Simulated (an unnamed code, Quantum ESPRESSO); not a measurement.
# LiBr (P6_3mc): Raman and infrared activity

Aim: Raman and infrared lines of LiBr (P6_3mc).

Method: DFT LDA, scalar-relativistic, plane waves, PseudoDojo norm-conserving pseudopotentials, in Quantum ESPRESSO 8.0 development, patched.

Report form: the programs' logs are mostly left out.

**1. The structure**

The structure is hexagonal, space group P6_3mc (No. 186). Conventional cell: a = 4.140 Å, b = 4.140 Å, c = 6.693 Å, α = 90.00°, β = 90.00°, γ = 120.00°. Nearest to Li lie 4 Br at 2.52 to 2.54 Å. Br has 4 Li at 2.52 to 2.54 Å nearest. Farther neighbours and most contacts between anions are not listed.

**2. A probe with smearing**

A cheap run with smearing and empty bands tells whether the crystal has a gap, which decides between fixed occupations and smearing later on.

Input file probe.in:

```
 &control
    calculation='scf',
    prefix='x',
    outdir='./tmp',
    pseudo_dir='./pseudo',
    tprnfor=.true.,
    tstress=.true.,
    verbosity='high',
 /
 &system
    ibrav=0,
    nat=4,
    ntyp=2,
    ecutwfc=66.0,
    occupations='smearing',
    smearing='gaussian',
    degauss=0.01,
 /
 &electrons
    conv_thr=1.0d-07,
    mixing_beta=0.7,
    electron_maxstep=100,
 /
ATOMIC_SPECIES
 Li      6.9400  Li.upf
 Br     79.9040  Br.upf
CELL_PARAMETERS angstrom
     4.139870980    0.000000000    0.000000000
    -2.069935490    3.585233440    0.000000000
     0.000000000    0.000000000    6.693291490
ATOMIC_POSITIONS crystal
 Li     0.666666670   0.333333330   0.876875240
 Li     0.333333330   0.666666670   0.376875240
 Br     0.666666670   0.333333330   0.498122760
 Br     0.333333330   0.666666670   0.998122760
K_POINTS automatic
 6 6 4 0 0 0
```

Started as:

```
$ OMP_NUM_THREADS=1 mpirun -n 8 pw.x -nk 8 -in probe.in > probe.out
```

This step gave:

```
volume per atom   : 24.84 Å³
pressure          : -1.741 GPa
gap on the k-mesh : 4.633 eV
```

A gap of 4.6 eV opens on this mesh, so the crystal is taken as an insulator; the start stands at -1.7 GPa.

**3. Relaxing the cell and atoms**

The harmonic expansion starts where the forces on the atoms vanish, and stress shifts the frequencies, so cell and atoms are relaxed with tight thresholds.

relax.in, as its differences from probe.in of step 2:

```diff
@@ -1,3 +1,3 @@
  &control
-    calculation='scf',
+    calculation='vc-relax',
     prefix='x',
@@ -7,3 +7,5 @@
     tstress=.true.,
-    verbosity='high',
+    forc_conv_thr=2.0d-05,
+    etot_conv_thr=1.0d-07,
+    nstep=40,
  /
@@ -14,10 +16,14 @@
     ecutwfc=66.0,
-    occupations='smearing',
-    smearing='gaussian',
-    degauss=0.01,
+    occupations='fixed',
+    nbnd=12,
  /
  &electrons
-    conv_thr=1.0d-07,
+    conv_thr=1.0d-11,
     mixing_beta=0.7,
     electron_maxstep=100,
+ /
+ &ions
+ /
+ &cell
+    press_conv_thr=0.2,
  /
```

Started as:

```
$ OMP_NUM_THREADS=1 mpirun -n 8 pw.x -nk 8 -in relax.in > relax.out
```

The steps of the relaxation:

```tsv
step	energy less that of the first step (eV)	largest force (eV/Å)	pressure (GPa)	volume (Å³)
1	0.0000	0.0034	-1.72	99.34
2	-0.0089	0.0028	-1.56	98.47
3	-0.0205	0.0017	-1.30	97.18
4	-0.0336	0.0003	-0.89	95.28
5	-0.0433	0.0041	-0.20	92.47
6	-0.0438	0.0053	0.01	91.67
7	-0.0438	0.0050	0.00	91.72
8	-0.0438	0.0046	-0.01	91.75
9	-0.0438	0.0037	-0.02	91.79
10	-0.0438	0.0023	-0.03	91.82
11	-0.0438	0.0008	-0.03	91.83
12	-0.0439	0.0009	-0.03	91.82
13	-0.0439	0.0026	-0.01	91.77
14	-0.0439	0.0023	-0.01	91.74
15	-0.0439	0.0014	0.00	91.71
16	-0.0439	0.0009	0.00	91.70
17	-0.0439	0.0002	0.00	91.71
18	-0.0401	0.0002	-0.08	91.71
```

```tsv
conventional cell, symmetrised	before	after	change
a (Å)	4.140	4.042	-2.4 %
b (Å)	4.140	4.042	-2.4 %
c (Å)	6.693	6.480	-3.2 %
volume (Å³/atom)	24.84	22.93	-7.7 %
```

The relaxed structure:

```xyz
4
Lattice="4.0424 0.0000 0.0000 -2.0212 3.5009 0.0000 0.0000 0.0000 6.4802" Properties=species:S:1:pos:R:3 pbc="T T T"
Li    2.0212    1.1670    5.6878
Li    0.0000    2.3339    2.4477
Br    2.0212    1.1670    3.2224
Br    0.0000    2.3339    6.4625
```

The last row of the table of steps is pw.x's closing run on a basis chosen anew for the final cell, so its energy can jump.

Numbers from this step:

```
volume per atom   : 22.93 Å³
pressure          : -0.08067 GPa
gap on the k-mesh : 4.823 eV
```

The volume changes by -7.7 % from the cell with which this run began.

**4. Ground state**

The response is built on this ground state, so it is converged far tighter than an energy would need. With a gap, occupations are fixed, which also allows the response to an electric field.

Input file scf.in:

```
 &control
    calculation='scf',
    prefix='x',
    outdir='./tmp',
    pseudo_dir='./pseudo',
    tprnfor=.true.,
    tstress=.true.,
 /
 &system
    ibrav=0,
    nat=4,
    ntyp=2,
    ecutwfc=66.0,
    occupations='fixed',
    nbnd=12,
 /
 &electrons
    conv_thr=1.0d-12,
    mixing_beta=0.7,
    electron_maxstep=100,
 /
ATOMIC_SPECIES
 Li      6.9400  Li.upf
 Br     79.9040  Br.upf
CELL_PARAMETERS angstrom
     4.042437670    0.000000000    0.000000000
    -2.021218835    3.500853715    0.000000000
     0.000000000    0.000000000    6.480186009
ATOMIC_POSITIONS crystal
 Li     0.666666667   0.333333333   0.877720659
 Li     0.333333333   0.666666667   0.377720659
 Br     0.666666667   0.333333333   0.497277341
 Br     0.333333333   0.666666667   0.997277341
K_POINTS automatic
 6 6 4 0 0 0
```

Started as:

```
$ OMP_NUM_THREADS=1 mpirun -n 8 pw.x -nk 8 -in scf.in > scf.out
```

The cell stands at -0.081 GPa, close enough for phonons.

**5. Zone-centre response**

At q = 0 one unit cell holds all displacements; symmetry groups them into irreducible representations that are solved one by one. The response to a field gives ε∞ and the Born charges, which polar modes need. Third-order response adds the Raman tensors.

Input file ph.in:

```
phonons
 &inputph
    prefix='x',
    outdir='./tmp',
    fildyn='g.dyn',
    tr2_ph=1.0d-18,
    epsil=.true.,
    lraman=.true.,
    elop=.true.,
 /
0.000000000 0.000000000 0.000000000
```

Started as:

```
$ OMP_NUM_THREADS=1 mpirun -n 8 ph.x -nk 8 -in ph.in > ph.out
```

This step gave:

```
miss of the charge sum rule                                       : 0.001340 e
largest acoustic frequency at the zone centre before the sum rule : 0.81 cm⁻¹
highest optical zone-centre mode (no LO-TO term)                  : 359.4 cm⁻¹
lowest optical zone-centre mode                                   : 42.01 cm⁻¹
mean high-frequency dielectric constant                           : 2.957
largest Born charge in size (third of the trace)                  : 0.9964 e
```

Born charge (rows field, columns displacement), before the sum rule (e), principal values of the symmetric part by kind of site:

```tsv
atom	atoms with these values	low	middle	high	mean
Li1	2	0.99	0.99	1.01	1.00
Br3	2	-1.01	-0.99	-0.99	-1.00
```

In full for Li1:

```
0.99 0.00 0.00
0.00 0.99 0.00
0.00 0.00 1.01
```

High-frequency dielectric tensor:

```
2.94 0.00 0.00
0.00 2.94 0.00
0.00 0.00 2.99
```

The acoustic modes at Γ come out as far as 0.8 cm⁻¹ from zero, where they should vanish, a small numerical error; the Born charges miss their sum rule by 0.0013 e, which is good.

**6. Modes with the sum rule**

A rigid shift of the crystal must cost nothing, but grids and finite bases break this; the acoustic sum rule is imposed before the matrix is diagonalised again. With Born charges the intensities follow, and the static dielectric tensor.

Input file dynmat.in:

```
 &input
    fildyn='g.dyn',
    asr='crystal',
    fileig='dynmat.eig',
    lperm=.true.,
 /
```

Started as:

```
$ dynmat.x -in dynmat.in > dynmat.out
```

Read from the output:

```
mean static dielectric constant : 4.611
```

Unit eigenvectors of the mass-weighted matrix after the sum rule; no LO-TO term. The modes at Γ (shares of kinetic energy by element, %):

```tsv
mode	frequency (cm⁻¹)	symmetry	Li %	Br %
1	0.0	acoustic	8	92
2	0.0	acoustic	8	92
3	0.0	acoustic	8	92
4	42.0	E2	8	92
5	42.0	E2	8	92
6	116.0	B1	1	99
7	307.5	A1	92	8
8	320.3	E2	92	8
9	320.3	E2	92	8
10	323.4	E1	92	8
11	323.4	E1	92	8
12	359.4	B1	99	1
```

Displacements in mode 5 (42.0 cm⁻¹), the largest set to 1:
```
Li1  0.66 -0.97  0.00
Li2 -0.66  0.97  0.00
Br3 -0.69  1.00  0.00
Br4  0.69 -1.00  0.00
```

Displacements in mode 12 (359.4 cm⁻¹), the largest set to 1:
```
Li1  0.00  0.00  1.00
Li2  0.00  0.00 -1.00
Br3  0.00  0.00 -0.03
Br4  0.00  0.00  0.03
```

Degenerate modes summed, no LO-TO term. Infrared lines, with heights relative to the strongest:

```tsv
position (cm⁻¹)	lines merged	label	IR intensity, relative
42	2	E2	0.0
116	1	B1	0.0
307	1	A1	53
320	2	E2	0.0
323	2	E1	100
359	1	B1	0.0
```

Degenerate modes summed. Lines of the Raman spectrum (strongest = 100):

```tsv
position (cm⁻¹)	lines merged	label	Raman activity, relative
42	2	E2	3.2
116	1	B1	0.0
307	1	A1	100
320	2	E2	55
323	2	E1	38
359	1	B1	0.0
```

Static dielectric tensor (ions relaxed, fixed cell):

```
4.51 0.00 0.00
0.00 4.51 0.00
0.00 0.00 4.81
```

The rule moves no optical mode by more than 0.1 cm⁻¹.

**7. Sum rules set otherwise (asr simple)**

The rule can be imposed in more than one way; the choices should agree where the raw error is small.

Input file dynmat.in:

```
 &input
    fildyn='g.dyn',
    asr='simple',
    fileig='dynmat.eig',
    lperm=.true.,
 /
```

Started as:

```
$ dynmat.x -in dynmat.in > dynmat.out
```

Numbers from this step:

* lowest optical zone-centre mode: 42 cm⁻¹

Zone-centre frequencies as printed; negative means imaginary. Modes:

```tsv
mode	frequency (cm⁻¹)
1	0
2	0
3	0
4	42
5	42
6	116
7	307.5
8	320.3
9	320.3
10	323.4
11	323.4
12	359.4
```

Against the first rule no mode moves by more than 0.1 cm⁻¹.

**8. Sum rules set otherwise: a sum rule for molecules or wires on a crystal**

This rule also removes rotations, which suits molecules and not a crystal; it is tried to see the harm.

Input file dynmat.in:

```
 &input
    fildyn='g.dyn',
    asr='zero-dim',
    fileig='dynmat.eig',
    lperm=.true.,
 /
```

Started as:

```
$ dynmat.x -in dynmat.in > dynmat.out
```

The program raised no error, yet the settings are not those of a careful run.

The fault: a sum rule for molecules or wires on a crystal; 3 optical modes are projected out to zero frequency, as if they were rotations.

For a crystal the rule has to be 'simple' or 'crystal'.

Zone-centre frequencies as printed; negative means imaginary. Modes:

```tsv
mode	frequency (cm⁻¹)
1	0
2	0
3	0
4	0
5	0
6	0
7	101.2
8	292.5
9	307.5
10	315
11	341.5
12	347.4
```

**9. Modes along a direction of q (1 0 0)**

A longitudinal polar mode sets up a macroscopic field that stiffens it; the term hangs on the direction from which q goes to zero.

Input file dynmat.in:

```
 &input
    fildyn='g.dyn',
    asr='crystal',
    fileig='dynmat.eig',
    q(1)=1.0,
    q(2)=0.0,
    q(3)=0.0,
 /
```

Started as:

```
$ dynmat.x -in dynmat.in > dynmat.out
```

Numbers from this step:

* highest mode moved by the LO-TO term: 400.3 cm⁻¹

Zone-centre frequencies as printed; negative means imaginary. Modes:

```tsv
mode	frequency (cm⁻¹)
1	0
2	0
3	0
4	42.01
5	42.01
6	116
7	307.5
8	320.3
9	320.3
10	323.4
11	359.4
12	400.3
```

The field moves one mode, from 323 to 400 cm⁻¹; the others stay.

**10. The LO-TO splitting (0 0 1)**

Input file dynmat.in:

```
 &input
    fildyn='g.dyn',
    asr='crystal',
    fileig='dynmat.eig',
    q(1)=0.0,
    q(2)=0.0,
    q(3)=1.0,
 /
```

Started as:

```
$ dynmat.x -in dynmat.in > dynmat.out
```

Read from the output:

* highest mode moved by the LO-TO term: 390.4 cm⁻¹

Zone-centre frequencies as printed; negative means imaginary. Modes:

```tsv
mode	frequency (cm⁻¹)
1	0
2	0
3	0
4	42.01
5	42.01
6	116
7	320.3
8	320.3
9	323.4
10	323.4
11	359.4
12	390.4
```

The field moves one mode, from 308 to 390 cm⁻¹; the others stay.

**11. The LO-TO splitting (1 1 1)**

Input file dynmat.in:

```
 &input
    fildyn='g.dyn',
    asr='crystal',
    fileig='dynmat.eig',
    q(1)=1.0,
    q(2)=1.0,
    q(3)=1.0,
 /
```

Started as:

```
$ dynmat.x -in dynmat.in > dynmat.out
```

Numbers from this step:

* highest mode moved by the LO-TO term: 397.4 cm⁻¹

Zone-centre frequencies as printed; negative means imaginary. Modes:

```tsv
mode	frequency (cm⁻¹)
1	0
2	0
3	0
4	42.01
5	42.01
6	116
7	312.5
8	320.3
9	320.3
10	323.4
11	359.4
12	397.4
```

The field moves 2 modes; the highest of them now lies at 397 cm⁻¹, where the highest that moved away lay at 323.

**12. The same in the unnamed code**

A second program on the same cell, potentials, cutoff and meshes tests the implementation of the phonon response, not its convergence. Its field response is summed in its own way. Its k mesh is centred on Γ.

This step: DFT LDA, scalar-relativistic, plane waves, PseudoDojo norm-conserving pseudopotentials (unnamed code).

Input file input.yaml:

```yaml
crystal:
  lattice:
    - [4.0424376699, 0.0, 0.0]
    - [-2.021218835, 3.5008537154, 0.0]
    - [0.0, 0.0, 6.480186009]
  atoms:
    - { symbol: Li, position: [0.6666666667, 0.3333333333, 0.8777206589] }
    - { symbol: Li, position: [0.3333333333, 0.6666666667, 0.3777206589] }
    - { symbol: Br, position: [0.6666666667, 0.3333333333, 0.4972773411] }
    - { symbol: Br, position: [0.3333333333, 0.6666666667, 0.9972773411] }
kpoints:
  mp_grid: { grid: [6, 6, 4] }
hamiltonian:
  xc: lda
  pseudopotentials: { kind: nc, accuracy: standard }
scf:
  occupations: { method: fixed }
output:
  eigenvalues: true
basis:
  ecutwfc: 897.976
phonons:
  method: dfpt
  dielectric: true
  rigid_motions: translations
  raman: true
```

Started as:

```
$ dft run input.yaml --threads 8 --pin off --max-ram 16384MiB --backend cpu --events-out ev --progress --plain --runs-dir out
```

Elapsed: 87 s, on 8 threads; peak memory 2.6 GiB; 11 min of CPU time.

Read from the output:

```
sum-rule residual before enforcement             : 7.03e-5 eV/Å²
miss of the charge sum rule                      : 5.80e-4 e
estimated error of the dielectric tensor         : 0.006347
estimated error of the Born charges              : 0.007576 e
mean high-frequency dielectric constant          : 2.955
largest Born charge in size (third of the trace) : 0.9956 e
mean static dielectric constant                  : 4.607
highest mode moved by the LO-TO term             : 400.3 cm⁻¹
```

Transverse modes. Infrared lines, with heights relative to the strongest:

```tsv
position (cm⁻¹)	label	IR intensity ((D/Å)²/amu), degenerate modes summed, relative
42	E2	0.0
116	B1	0.0
308	A1	53
320	E2	0.0
323	E1	100
359	B1	0.0
```

Activity x (w_L - w)^4 (n + 1)/w, 532 nm, 300 K. Lines of the Raman spectrum (strongest = 100):

```tsv
position (cm⁻¹)	label	Stokes intensity, strongest 100
42	E2	100
116	B1	0.0
308	A1	100
320	E2	54
323	E1	34
359	B1	0.0
```

**13. The two compared: QE PseudoDojo and the unnamed code, PseudoDojo**

Worked out from the results:

```
root-mean-square difference : 0.01 cm⁻¹
largest difference          : 0.02 cm⁻¹
```

Frequencies side by side, by row:

```tsv
q (reciprocal lattice)	mode	QE PseudoDojo (cm⁻¹)	unnamed code, PseudoDojo (cm⁻¹)
0 0 0	1	0	0
0 0 0	2	0	0
0 0 0	3	0	0
0 0 0	4	42.01	42
0 0 0	5	42.01	42
0 0 0	6	116	116
0 0 0	7	307.5	307.5
0 0 0	8	320.3	320.3
0 0 0	9	320.3	320.3
0 0 0	10	323.4	323.4
0 0 0	11	323.4	323.4
0 0 0	12	359.4	359.4
```

The two runs side by side. Further quantities:

```tsv
quantity	QE PseudoDojo	unnamed code, PseudoDojo
mean ε∞	2.957	2.955
largest Born charge in size (e; the first before, the second after the charge sum rule)	0.996	0.996
summed IR intensity ((D/Å)²/amu)	21.52	21.49
summed Raman activity (Å⁴/amu)	10.43	10.61
```

At the zone centre the largest difference (acoustic modes at Γ apart) is 0.006 % of the highest mode.

**14. Results**

| Property | Result |
| --- | --- |
| space group after relaxation | P6_3mc |
| volume per atom | 22.9 Å³ |
| gap on the k-mesh | 4.82 eV |
| highest optical zone-centre mode (no LO-TO term) | 359.4 cm⁻¹ |
| lowest optical zone-centre mode | 42.0 cm⁻¹ |
| highest mode moved by the LO-TO term | 400.3 cm⁻¹ |
| mean high-frequency dielectric constant | 2.96 |
| largest Born charge in size (third of the trace) | 0.996 e |
| mean static dielectric constant | 4.61 |
| imaginary optical modes at the zone centre (no q mesh in this session) | none |
| largest difference from the unnamed code, PseudoDojo | 0.02 cm⁻¹ |

What this shows: The largest Raman activity of LiBr (P6_3mc) lies at 307 cm⁻¹ and the strongest infrared line at 323 cm⁻¹ (transverse modes). At the LDA level the optical modes of LiBr (P6_3mc) at the zone centre (no LO-TO term) run from 42 to 359 cm⁻¹. Along the directions run, the highest mode that the macroscopic field moves lies at 400 cm⁻¹. Lattice motion raises the mean dielectric constant from 2.957 to 4.611. The Born charge of Li is 0.9962 e against a formal charge of +1, close to the ionic value. Of the 9 optical modes, 4 are Raman active alone, 2 are silent and 3 are both infrared and Raman active. QE PseudoDojo and the unnamed code, PseudoDojo agree to 0.02 cm⁻¹ (0.006 % of the highest mode compared) on all solved modes but the acoustic ones at Γ, without the LO-TO term. These are harmonic frequencies at zero temperature: anharmonic shifts and linewidths and thermal expansion are left out. The relaxation ran at 66 Ry, under the 74 Ry recommended for these files; the stress of so short a basis can leave the cell about one per cent too small. The unnamed code warns that the cutoff lies 11 % under the one recommended for these files; agreement at one cutoff is not convergence. The build is a development version in which the Raman tensors of release 7.5 are mended; dynmat.x leaves out the electro-optic term of LO lines. The structure comes from a database and need not be the phase that is stable at ambient conditions.

[Host names and launcher messages were left out of these logs when they were recorded.]

[Logs are printed without paths, hosts, clocks, repeated set-up lines and the standing remarks that a program may print on its own settings, such as how far it seeks lower states.]

[Hosts, paths, dates, database ids (printed as entryN), source tags and the programs' standing remarks are cut or masked in the printed files.]
